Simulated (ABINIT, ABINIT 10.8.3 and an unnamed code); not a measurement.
# TiO2 (Rutile): one GW calculation in two programs

At matched settings, how closely do two programs agree for TiO2 (Rutile)?

Calculated with ABINIT 10.8.3 and the unnamed code; PBE and many-body steps on it, plane waves.

## Step 1: The starting structure

It takes space group P4_2/mnm (No. 136, tetragonal). Conventional cell: a = 4.592 Å, b = 4.592 Å, c = 2.957 Å, α = 90.00°, β = 90.00°, γ = 90.00°. Nearest to Ti lie 6 O at 1.95 to 1.98 Å. O has 3 Ti at 1.95 to 1.98 Å nearest. Farther neighbours and most contacts between anions are not listed.

The cell and positions come from the Crystallography Open Database and are kept as given unless a step says otherwise.

## Step 2: Empty states on the mesh, 4×4×4 mesh, 199 bands

This step: ABINIT 10.8.3; DFT, PBE, plane waves, norm-conserving pseudopotentials.

The sums over transitions need many empty states on a uniform mesh; this step solves for them.

The input, run.abi:

```
acell 3*1.0 Angstrom
rprim 
  4.592200000000 0.000000000000 0.000000000000
  0.000000000000 4.592200000000 0.000000000000
  0.000000000000 0.000000000000 2.957400000000
ntypat 2
znucl 22 8
natom 6
typat 1 1 2 2 2 2
xred 
  0.000000000000 0.000000000000 0.000000000000
  0.500000000000 0.500000000000 0.500000000000
  0.304960000000 0.304960000000 0.000000000000
  0.195040000000 0.804960000000 0.500000000000
  0.695040000000 0.695040000000 0.000000000000
  0.804960000000 0.195040000000 0.500000000000
pp_dirpath "pseudos"
pseudos "Ti.upf, O.upf"
ecut 38
ngkpt 4 4 4
nshiftk 1
shiftk 0 0 0
kptopt 1
chksymbreak 0
irdden 1
istwfk *1
nband 199
prtvol 0
optdriver 6
gwr_task "HDIAGO"
paral_kgb 0
occopt 1
indata_prefix "in"
outdata_prefix "out"
tmpdata_prefix "tmp"
```

The run is started by

```sh
> OMP_NUM_THREADS=1 mpirun -n 8 abinit run.abi > log
```

The program printed:

```text
.Version 10.8.3 of ABINIT. v10.8.2 released Aug 2026.

 Symmetries : space group P4_2/m n m (#136); Bravais tP (primitive tetrag.)
[... echo of the input left out ...]
== DATASET  1 ==================================================================
-   mpi_nproc: 8, omp_nthreads: 1 (-1 if OMP is not activated)

--- !DatasetInfo
iteration_state: {dtset: 1, }
dimensions: {natom: 6, nkpt: 18, mband: 199, nsppol: 1, nspinor: 1, nspden: 1, mpw: 4748, }
cutoff_energies: {ecut:  38.0, pawecutdg:  -1.0, }
[...]
Direct band gap semiconductor
 Fundamental gap:     1.917 (eV)
   VBM:     5.660 (eV) at k: [ 0.0000E+00,  0.0000E+00,  0.0000E+00]
   CBM:     7.576 (eV) at k: [ 0.0000E+00,  0.0000E+00,  0.0000E+00]
 Direct gap:         1.917 (eV) at k: [ 0.0000E+00,  0.0000E+00,  0.0000E+00]

== END DATASET(S) ==============================================================
================================================================================

 -outvars: echo values of variables after computation  --------
           etotal      0.0000000000E+00
            nband         199
             nkpt          18
          spgroup         136
 [... the other variables as echoed above ...]

 Calculation completed.
```

Wall time 6.1 min (8 MPI ranks of Arm Neoverse N1, shared host); peak memory 9.9 GiB.

Numbers from this step:

- gap: 1.917 eV
- k of the valence top: 0, 0, 0
- k of the conduction bottom: 0, 0, 0
- least direct gap: 1.917 eV
- k points computed: 18
- lowest point of the top converged band, above the valence top: 98.8452 eV

On this mesh the gap is 1.917 eV.

The density comes from a self-consistent run that is not shown.

## Step 3: Screening, 4×4×4 mesh, 92 bands, screening to 114.3 eV

The RPA dielectric matrix is built and inverted for each q.

This step: RPA screening on PBE, plane waves, norm-conserving pseudopotentials.

run.abi, as its differences from that of step 2:

```diff
@@ -24,10 +24,11 @@
 chksymbreak 0
-irdden 1
 istwfk *1
-nband 199
-prtvol 0
-optdriver 6
-gwr_task "HDIAGO"
-paral_kgb 0
 occopt 1
+irdwfk 1
+optdriver 3
+nband 92
+ecuteps 4.2
+inclvkb 2
+awtr 1
+symchi 1
 indata_prefix "in"
```

The program printed:

```text
.Version 10.8.3 of ABINIT. v10.8.2 released Aug 2026.

 Symmetries : space group P4_2/m n m (#136); Bravais tP (primitive tetrag.)
[... echo of the input left out ...]
== DATASET  1 ==================================================================
-   mpi_nproc: 8, omp_nthreads: 1 (-1 if OMP is not activated)

--- !DatasetInfo
iteration_state: {dtset: 1, }
dimensions: {natom: 6, nkpt: 18, mband: 92, nsppol: 1, nspinor: 1, nspden: 1, mpw: 4748, }
cutoff_energies: {ecut:  38.0, pawecutdg:  -1.0, }
electrons: {nelect:   4.80000000E+01, charge:   0.00000000E+00, occopt:   1.00000000E+00, tsmear:   1.00000000E-02, }

 SCREENING: Calculation of the susceptibility and dielectric matrices

 Based on a program developped by R.W. Godby, V. Olevano, G. Onida, and L. Reining.
 Incorporated in ABINIT by V. Olevano, G.-M. Rignanese, and M. Torrent.
.Using double precision arithmetic ; gwpc =  8

[... cell and pseudopotentials left out ...]
--------------------------------------------------------------------------------

 ==== K-mesh for the wavefunctions ====
 Number of points in the irreducible wedge :    18
[... list of points left out ...]
 Together with 16 symmetry operations and time-reversal symmetry
 yields    64 points in the full Brillouin Zone.

 ==== Q-mesh for the screening function ====
 Number of points in the irreducible wedge :    18
[... list of points left out ...]
 Together with 16 symmetry operations and time-reversal symmetry
 yields    64 points in the full Brillouin Zone.

 setmesh: FFT mesh size selected  =    36x   36x   24
          total number of points  =        31104

 vcoul_init : cutoff-mode = AUXILIARY_FUNCTION
 q-points for optical limit:   1
     1)      0.000010    0.000020    0.000030

- screening: taking advantage of time-reversal symmetry
- Maximum band index for partially occupied states nbvw = 24
- Remaining bands to be divided among processors   nbcw = 68
- Number of bands treated by each node ~8

 Number of electrons calculated from density =   48.0000; Expected =   48.0000
 average of density, n =  0.114049
 r_s =    1.2792
 omega_plasma =   32.5763 [eV]

 calculating chi0 at frequencies [eV] :
  1    0.000000E+00    0.000000E+00
  2    0.000000E+00    3.257632E+01

--------------------------------------------------------------------------------
  q-point number  1        q = ( 0.000000, 0.000000, 0.000000) [r.l.u.]
--------------------------------------------------------------------------------
[... chi0 elements left out ...]
 For q-point:  0.000010 0.000020 0.000030
  dielectric constant =   8.5615
  dielectric constant without local fields =   8.9524

  Average fulfillment of the sum rule on Im[epsilon] for q-point    1 :     49.88  [%]
[... wings left out ...]
  q-point number  2        q = ( 0.250000, 0.000000, 0.000000) [r.l.u.]
--------------------------------------------------------------------------------
[... chi0 elements left out ...]
  Average fulfillment of the sum rule on Im[epsilon] for q-point    2 :     64.36  [%]

 [... 16 further q-points ...]
```

Run time: 2.9 min. Hardware: 8 MPI ranks; peak memory 3.4 GiB.

This step gave:

| Quantity | Value |
| --- | --- |
| ε∞ with local fields, on this mesh, along the program's q direction | 8.562 |
| the same without local fields | 8.952 |
| plasma frequency | 32.58 eV |
| plane waves in the screening matrix | 181 |

Local fields lower ε∞ by 4 %. On a Γ-centred mesh this coarse the value itself is usually too large, while a short band sum pulls it down.

## Step 4: ABINIT, norm-conserving, Godby-Needs plasmon pole

The self-energy is evaluated for the states that the input lists, and the levels follow from it, in one-shot runs by the linearised quasiparticle equation.

This step: G0W0 on PBE, plane waves, norm-conserving pseudopotentials.

run.abi, as its differences from that of step 3:

```diff
@@ -27,8 +27,15 @@
 irdwfk 1
-optdriver 3
+optdriver 4
 nband 92
+gwcalctyp 0
+ecutsigx 38
+symsigma 1
+nkptgw 1
+kptgw 
+  0.0000000000 0.0000000000 0.0000000000
+bdgw 
+  22 26
 ecuteps 4.2
-inclvkb 2
-awtr 1
-symchi 1
+irdscr 1
+ppmodel 1
 indata_prefix "in"
```

The program printed:

```text
.Version 10.8.3 of ABINIT. v10.8.2 released Aug 2026.

 Symmetries : space group P4_2/m n m (#136); Bravais tP (primitive tetrag.)
[... echo of the input left out ...]
== DATASET  1 ==================================================================
-   mpi_nproc: 8, omp_nthreads: 1 (-1 if OMP is not activated)

--- !DatasetInfo
iteration_state: {dtset: 1, }
dimensions: {natom: 6, nkpt: 18, mband: 92, nsppol: 1, nspinor: 1, nspden: 1, mpw: 4748, }
cutoff_energies: {ecut:  38.0, pawecutdg:  -1.0, }
electrons: {nelect:   4.80000000E+01, charge:   0.00000000E+00, occopt:   1.00000000E+00, tsmear:   1.00000000E-02, }

 SIGMA: Calculation of the GW corrections

 Based on a program developped by R.W. Godby, V. Olevano, G. Onida, and L. Reining.
 Incorporated in ABINIT by V. Olevano, G.-M. Rignanese, and M. Torrent.
.Using double precision arithmetic ; gwpc =  8

[... cell and pseudopotentials left out ...]
--------------------------------------------------------------------------------

 ==== K-mesh for the wavefunctions ====
 Number of points in the irreducible wedge :    18
[... list of points left out ...]
 Together with 16 symmetry operations and time-reversal symmetry
 yields    64 points in the full Brillouin Zone.

 ==== Q-mesh for screening function ====
 Number of points in the irreducible wedge :    18
[... list of points left out ...]
 Together with 16 symmetry operations and time-reversal symmetry
 yields    64 points in the full Brillouin Zone.

 vcoul_init : cutoff-mode = AUXILIARY_FUNCTION
 q-points for optical limit:   1
     1)      0.000010    0.000020    0.000030
 setmesh: FFT mesh size selected  =    50x   50x   32
          total number of points  =        80000

 Number of electrons calculated from density =   48.0000; Expected =   48.0000
 average of density, n =  0.114049
 r_s =    1.2792
 omega_plasma =   32.5763 [eV]

 === KS Band Gaps ===
  >>>> For spin  1
   Minimum direct gap =   1.9166 [eV], located at k-point      :   0.0000  0.0000  0.0000
   Fundamental gap    =   1.9166 [eV], Top of valence bands at :   0.0000  0.0000  0.0000
                                       Bottom of conduction at :   0.0000  0.0000  0.0000
 SIGMA fundamental parameters:
 PLASMON POLE MODEL  1
 number of plane-waves for SigmaX                 4679
 number of plane-waves for SigmaC and W            181
 number of plane-waves for wavefunctions          4679
 number of bands                                    92
 number of independent spin polarizations            1
 number of spinorial components                      1
 number of k-points in IBZ                          18
 number of q-points in IBZ                          18
 number of symmetry operations                      16
 number of k-points in BZ                           64
 number of q-points in BZ                           64
 number of frequencies for dSigma/dE                 9
 frequency step for dSigma/dE [eV]                0.25
 number of omega for Sigma on real axis              0
 max omega for Sigma on real axis  [eV]           0.00
 zcut for avoiding poles [eV]                     0.10

 EPSILON^-1 parameters (SCR file):
 dimension of the eps^-1 matrix on file            181
 dimension of the eps^-1 matrix used               181
 number of plane-waves for wavefunctions          4679
 number of bands                                    92
 number of q-points in IBZ                          18
 number of frequencies                               2
 number of real frequencies                          1
 number of imag frequencies                          1

 matrix elements of self-energy operator (all in [eV])

 Perturbative Calculation

--- !SelfEnergy_ee
iteration_state: {dtset: 1, }
kpoint     : [   0.000,    0.000,    0.000, ]
spin       : 1
KS_gap     :    1.917
QP_gap     :    3.380
Delta_QP_KS:    1.463
data: !SigmaeeData |
     Band     E0 <VxcDFT>   SigX SigC(E0)      Z dSigC/dE  Sig(E)    E-E0       E
       22   5.208 -20.672 -25.174   4.950   0.772  -0.296 -20.326   0.345   5.553
       23   5.208 -20.672 -25.174   4.950   0.772  -0.296 -20.326   0.345   5.553
       24   5.660 -20.448 -25.098   5.145   0.765  -0.307 -20.070   0.379   6.038
       25   7.576 -20.150 -12.063  -5.726   0.780  -0.282 -18.308   1.842   9.418
       26   7.879 -19.778 -12.069  -5.462   0.781  -0.280 -18.022   1.756   9.635

== END DATASET(S) ==============================================================
================================================================================

 -outvars: echo values of variables after computation  --------
           etotal      0.0000000000E+00
            nband          92
             nkpt          18
          spgroup         136
 [... the other variables as echoed above ...]

 Calculation completed.
```

The job ended after 7.8 s (8 MPI ranks; peak memory 1.6 GiB).

This step gave:

* G0W0 gap on the points computed: 3.380 eV
* starting gap on the mesh: 1.917 eV
* k of the valence top: 0, 0, 0
* k of the conduction bottom: 0, 0, 0
* Z at the valence top: 0.765
* Z at the conduction bottom: 0.78
* least direct G0W0 gap on the computed points: 3.380 eV

The gap on the mesh goes from 1.92 eV to 3.38 eV, a correction of +1.46 eV.

## Step 5: Screening, 4×4×4 mesh, 92 bands, screening to 114.3 eV

This step: RPA screening on PBE, plane waves, norm-conserving pseudopotentials.

run.abi, as its differences from that of step 4:

```diff
@@ -27,15 +27,14 @@
 irdwfk 1
-optdriver 4
+optdriver 3
 nband 92
-gwcalctyp 0
-ecutsigx 38
-symsigma 1
-nkptgw 1
-kptgw 
-  0.0000000000 0.0000000000 0.0000000000
-bdgw 
-  22 26
 ecuteps 4.2
-irdscr 1
-ppmodel 1
+inclvkb 2
+awtr 1
+symchi 1
+gwcalctyp 2
+nfreqre 16
+freqremax 40 eV
+nfreqim 8
+spmeth 1
+nomegasf 120
 indata_prefix "in"
```

The program printed:

```text
.Version 10.8.3 of ABINIT. v10.8.2 released Aug 2026.

 Symmetries : space group P4_2/m n m (#136); Bravais tP (primitive tetrag.)
[... echo of the input left out ...]
== DATASET  1 ==================================================================
-   mpi_nproc: 8, omp_nthreads: 1 (-1 if OMP is not activated)

--- !DatasetInfo
iteration_state: {dtset: 1, }
dimensions: {natom: 6, nkpt: 18, mband: 92, nsppol: 1, nspinor: 1, nspden: 1, mpw: 4748, }
cutoff_energies: {ecut:  38.0, pawecutdg:  -1.0, }
electrons: {nelect:   4.80000000E+01, charge:   0.00000000E+00, occopt:   1.00000000E+00, tsmear:   1.00000000E-02, }

 SCREENING: Calculation of the susceptibility and dielectric matrices

 Based on a program developped by R.W. Godby, V. Olevano, G. Onida, and L. Reining.
 Incorporated in ABINIT by V. Olevano, G.-M. Rignanese, and M. Torrent.
.Using double precision arithmetic ; gwpc =  8

[... cell and pseudopotentials left out ...]
--------------------------------------------------------------------------------

 ==== K-mesh for the wavefunctions ====
 Number of points in the irreducible wedge :    18
[... list of points left out ...]
 Together with 16 symmetry operations and time-reversal symmetry
 yields    64 points in the full Brillouin Zone.

 ==== Q-mesh for the screening function ====
 Number of points in the irreducible wedge :    18
[... list of points left out ...]
 Together with 16 symmetry operations and time-reversal symmetry
 yields    64 points in the full Brillouin Zone.

 setmesh: FFT mesh size selected  =    36x   36x   24
          total number of points  =        31104

 vcoul_init : cutoff-mode = AUXILIARY_FUNCTION
 q-points for optical limit:   1
     1)      0.000010    0.000020    0.000030

- screening: taking advantage of time-reversal symmetry
- Maximum band index for partially occupied states nbvw = 24
- Remaining bands to be divided among processors   nbcw = 68
- Number of bands treated by each node ~8

 Number of electrons calculated from density =   48.0000; Expected =   48.0000
 average of density, n =  0.114049
 r_s =    1.2792
 omega_plasma =   32.5763 [eV]

 calculating chi0 at frequencies [eV] :
  1    0.000000E+00    0.000000E+00
  2    2.666667E+00    0.000000E+00
  3    5.333333E+00    0.000000E+00
[...]
23    0.000000E+00    8.296623E+01
 24    0.000000E+00    1.168174E+02

--------------------------------------------------------------------------------
  q-point number  1        q = ( 0.000000, 0.000000, 0.000000) [r.l.u.]
--------------------------------------------------------------------------------
[... chi0 elements left out ...]
  [... further frequencies ...]

 No. of calculated frequencies >  15, stop printing
 For q-point:  0.000010 0.000020 0.000030
  dielectric constant =   8.6818
  dielectric constant without local fields =   9.0799

  Average fulfillment of the sum rule on Im[epsilon] for q-point    1 :     49.87  [%]
[... wings left out ...]
  q-point number  2        q = ( 0.250000, 0.000000, 0.000000) [r.l.u.]
--------------------------------------------------------------------------------
[... chi0 elements left out ...]
  [... further frequencies ...]

 No. of calculated frequencies >  15, stop printing
  Average fulfillment of the sum rule on Im[epsilon] for q-point    2 :     64.36  [%]

 [... 16 further q-points ...]
```

It took 3.7 min on 8 MPI ranks; peak memory 3.8 GiB; 29 min of CPU time.

Numbers from this step:

- ε∞ with local fields, on this mesh, along the program's q direction: 8.682
- the same without local fields: 9.080
- plasma frequency: 32.58 eV
- plane waves in the screening matrix: 181

[end of part 1 of 2]

[Paths, hosts, dates, memory and timing lines, banners, echoed tables and standing remarks are left out of the program output.]

[Logs are printed without paths, hosts, clocks, repeated set-up lines and the standing remarks that a program may print on its own settings, such as how far it seeks lower states.]

[Runs of the session that timed out or met a known fault of the program may be left out.]

[Hosts, paths, dates, database ids (printed as entryN), source tags and the programs' standing remarks are cut or masked in the printed files.]

[G0W0 gaps are taken among the corrected bands and points alone; a level outside them can change the order at an edge.]

[Where the unnamed code stands beside ABINIT at settings called matched, ABINIT's density can come from a denser mesh and the files from another edition; pairs whose starting gaps differed by over 0.03 eV were left out, so agreement reads better than it is.]
